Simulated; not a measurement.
# The vacancy V_O in TiO2 (Pbcn) at charge +1, part 3 of 3

One charge state (+1) of a vacancy in TiO2 (Pbcn), run in a cell of 96 host atoms with 1 O taken out.

Plane-wave PAW DFT, r2SCAN and PBEsol; relaxation and single points of a defect supercell at fixed charge in a uniform background.

So far. Step 3 (Levels and charges at this geometry): Under r2SCAN at the first k-point of a 2×2×2 shifted mesh, the highest filled state is spin up, spread over 7 of 95 atoms, and the lowest empty one, 0.40 eV above it, is spin up, spread over 29 of 95 atoms.

### Step 3. Levels and charges at this geometry (continued)

Level of this step: plane-wave PAW DFT, r2SCAN; single point of a charged defect supercell on the structure relaxed with r2SCAN; PAW set soft_1.

Valence density in the ac plane at fractional y = 0.559, through the centre, with atoms of Ti and O within 0.45 Å of it. It is the smooth field of the valence electrons, not physical close to the nuclei.

Ten even steps from '_' (0.0 e/Å³) to '@' (7.7 e/Å³), each cell a mean:
```
__________________......__________________......__
==::__________________..--::__________________..--
@@++__________________==@@##::________________::##
##--__________________==%%++..________________..++
....____________________....____________________..
__..----..__________________::::..________________
__::##%%--________________..++%%==..______________
__..++**::________________..++##==..______________
____....____________________..::..________________
__________________________________________::--..__
________________________________________..**%%==..
________________________________________..==##==..
__________________________________________......__
==..____________________....__________________..--
@@==__________________::**##--________________::##
##--__________________::##%%--________________..**
....____________________::--..__________________..
__..----..__________________..::::________________
__::##%%--__________________--%%**::______________
__..++**::__________________--##**..______________
____....____________________......________________
________________..::::..__________________::--..__
________________--%%##::________________..++@@++..
________________::****::________________..==##==..
```
Columns run along a (9.1 Å), rows up along c (9.8 Å). Atoms in or near the plane, at fractional coordinates: Ti at (0.00, 0.37), O at (0.11, 0.21), O at (0.39, 0.04), Ti at (0.00, 0.88), O at (0.11, 0.71), Ti at (0.51, 0.36), O at (0.62, 0.20), O at (0.89, 0.04), Ti at (0.50, 0.87), O at (0.60, 0.70), O at (0.88, 0.54).

### Step 4. Single point on the relaxed structure, PBEsol

PBEsol on the same structure is run to see how far the result rests on the functional, though not on the errors that semilocal functionals share; the sampling changes too, to one point at (¼, ¼, ¼), so differences hold both changes. This run also reports how far each state near the gap is spread, and the spin density at the nuclei.

The sampling is now one point at (¼, ¼, ¼).

Input file qp1_M1.pbesol/input.yaml:

```yaml
crystal:
  checkpoint: "../qp1_M1.relax.run"
  host: checkpoint
total_charge: 1
basis:
  ecutwfc: 420
  xc_grid: 2
hamiltonian:
  xc: pbesol
  pseudopotentials: { kind: paw, paw: { folder: soft_1 }, xc_functional: pbe }
kpoints:
  mp_grid: { grid: [1, 1, 1], shift: [0.25, 0.25, 0.25] }
magnetization:
  spin_polarized: true
  initial_magnetization: 1
  spin_locking: { lock_magnetization: hard }
scf:
  occupations: { method: fermi_dirac, width: 0.01 }
  max_iter: 100
output:
  forces: true
  eigenvalues: true
  charged_corrections:
    epsilon: [8.12, 6.56, 7.66]
    static_epsilon: [96.87, 32.6, 88.33]
    defect_position: [0.385565, 0.559081, 0.540417]
  eigenstates: { localisation: true }
  populations: true
  efg: {}
checkpoint:
  write: "../qp1_M1.pbesol.run"
  compress: false
  write_wavefunctions: false
  write_every: 100000
```

On the command line:

```
> dft run input.yaml --threads 8 --pin off --max-ram 15073MiB --backend cpu --events-out ev --progress --plain --runs-dir out
```

Numbers of over 12 decimals in the logs are rounded to 6 here.

Log:

```text
[...]
Crystal: 95 atoms, lattice volume = 981.528 Å³
Basis set: ecut = 420 eV, 19195 PW (Γ), exchange–correlation on 128×150×144 points (8 copies of the dense FFT grid, shifted against one another)
Bands: 476, of which v1, the nominal top of the filled ones, is band 381 counted from 1 (380 counted from 0)
Symmetry: 1 space group operations
[...]
k-points: 1
[...]
Starting moments: Σ|m| = 1 μB on 1 of 95 sites
[...]
SCF iter   1: F=—  HF=-114644.800873 eV  |F-HF|=—  |Δ(HF+E_count)|=         —  Δρ=2.85e-2 (↑2.80e-2 ↓2.85e-2)  dr2=2.90e1  dr2_m=1.80e-1  M=1.000 μB ∫|m|=1.155 μB  β_m=0.30  ethr=3.10e-3  ⟨swp⟩=4.0  Hψ=2899  notcnv=0  defer=5
[...]
atom  93  O  V_zz =    -2.197953   η = 0.6618   by run symmetry: allowed
[...]
--- Band table (eV) ---
[...]
--- Löwdin populations: 95 sites ---
  site symbol       q [e]    m [muB]
     0     Ti     10.6398     0.0534
     1     Ti     10.6161     0.0266
[...]
6      O      6.6491    -0.0010
[...]
16      O      6.6550    -0.0034
  [... 1 atom left out ...]
    18      O      6.6533    -0.0040
[...]
35      O      6.6575    -0.0027
[...]
38     Ti     10.6695     0.0577
  [... 1 atom left out ...]
    40      O      6.6694    -0.0002
[...]
52      O      6.6651    -0.0042
  [... 7 atoms left out ...]
    60     Ti     10.6665     0.1360
  [... 13 atoms left out ...]
    74     Ti     10.7060     0.3742
  [... 17 atoms left out ...]
    92      O      6.6638     0.0027
  [... 2 atoms left out ...]
  spilling = 0.003296 (of n_electrons = 761.000000)
[key lines of the parts left out:]
SCF converged after 16 iterations
Magnetization: 1.0000 μB (381.0000 up, 380.0000 down)
Free energy (F): -114642.520136 eV
Fermi energy:    11.339207 (↑ 11.340407, ↓ 10.031784) eV
```

Run time: 75 s. Hardware: 8 threads of Arm Neoverse V2, shared host; peak memory 4.5 GiB; 9.6 min of CPU time.

Under PBEsol at one point at (¼, ¼, ¼) the largest force component on this structure is 0.43 eV/Å, so it isn't at rest in these settings.

Under PBEsol at one point at (¼, ¼, ¼), the highest filled state is spin up, spread over 10 of 95 atoms, and the lowest empty one, 0.22 eV above it, is spin up, spread over 30 of 95 atoms.

The largest moments in the atoms' spheres: Ti75 0.20, Ti61 0.06, Ti49 0.04, Ti74 0.03, Ti1 0.03, Ti60 0.03 μB.

Isotropic hyperfine couplings from the contact spin densities (Fermi contact term with core polarisation, no dipolar part), the largest:

| atom | isotope | distance from the centre (Å) | contact spin density (e/Å³) | A (MHz) |
| --- | --- | --- | --- | --- |
| O67 | 17O | 4.01 | 0.0982 | -8.8 |
| Ti75 | 47Ti | 2.14 | 0.168 | -6.3 |
| Ti39 | 47Ti | 2.26 | 0.128 | -4.8 |
| O93 | 17O | 2.53 | 0.0490 | -4.4 |
| O44 | 17O | 4.03 | 0.0316 | -2.8 |

From the caveats of place-levels on the r2SCAN run of this state at a 2×2×2 shifted mesh, each cut to its opening words:

- charge +1 (1 μB): it parts from the run at its places by a charge that spreads by about 3.4 Å along one vector (1.6 Å or more is wide), by its potential at epsilon [8.12, 6.56, [...]
- charge +1 (1 μB): its displacements don't fall off away from the defect: farther atoms stand 0.016 Å off the host's places
- charge +1 (1 μB): flagged: stability check not made

### Step 5. Outcome

| Item | Value |
| --- | --- |
| charge | +1 |
| total moment | 1.00 μB, locked in the input |
| energy gained in the first finished relaxation of this state as set up | 3.05 eV, from the randomly displaced start |
| largest displacement from the ideal sites (r2SCAN) | 0.39 Å |
| atoms nearest to the centre (r2SCAN) | Ti 2.14, Ti 2.23, Ti 2.26, O 2.53, O 2.54, O 2.69, O 2.69, O 2.73 Å |
| highest filled state at the first k-point (r2SCAN, 2×2×2 shifted mesh) | spin up, spread over 7 of 95 atoms |
| lowest empty state at the first k-point (r2SCAN, 2×2×2 shifted mesh) | 0.40 eV above it, spin up, spread over 29 of 95 atoms |
| highest filled state at the first k-point (PBEsol, one point at (¼, ¼, ¼)) | spin up, spread over 10 of 95 atoms |
| lowest empty state at the first k-point (PBEsol, one point at (¼, ¼, ¼)) | 0.22 eV above it, spin up, spread over 30 of 95 atoms |

**Reading.** At charge +1 the cell relaxes by 3.05 eV from its start (a figure that depends in part on that start) in its first finished relaxation; after the last one (r2SCAN) atoms stand up to 0.39 Å from the ideal sites; at the first k-point (r2SCAN, 2×2×2 shifted mesh) the highest filled state is spread over 7 of 95 atoms and the lowest empty one lies 0.40 eV above it. place-levels (r2SCAN) holds charge +1 at 1 μB, and puts (+2/+1) at 3.02 eV and (+1/0) at 3.03 eV above the valence top, with a gap of 3.05 eV. The energy fell by 3.048 eV from the randomly displaced start; against the sites as typed, Ti39 ends farthest off, by 0.39 Å, once the mean shift is taken out. Against a neutral run at the same places, place-levels reads the difference in charge as wide (3.44 Å where it is widest against the cell, wide from 1.57 Å); the carrier so read can be that of either run. Keep in mind (r2SCAN results): r2SCAN makes the gap too small and tends to spread out bound carriers.

[Logs are printed without paths, hosts, clocks, repeated set-up lines and the standing remarks that a program may print on its own settings, such as how far it seeks lower states.]

[Hosts, paths, dates, database ids (printed as entryN), source tags and the programs' standing remarks are cut or masked in the printed files.]

[A defect's name tells the site on which it was built; relaxed atoms can leave that site.]

[For some hosts the program warned that the k-mesh of the response run may be too coarse for force constants and the static dielectric constant; such warnings are not shown here.]
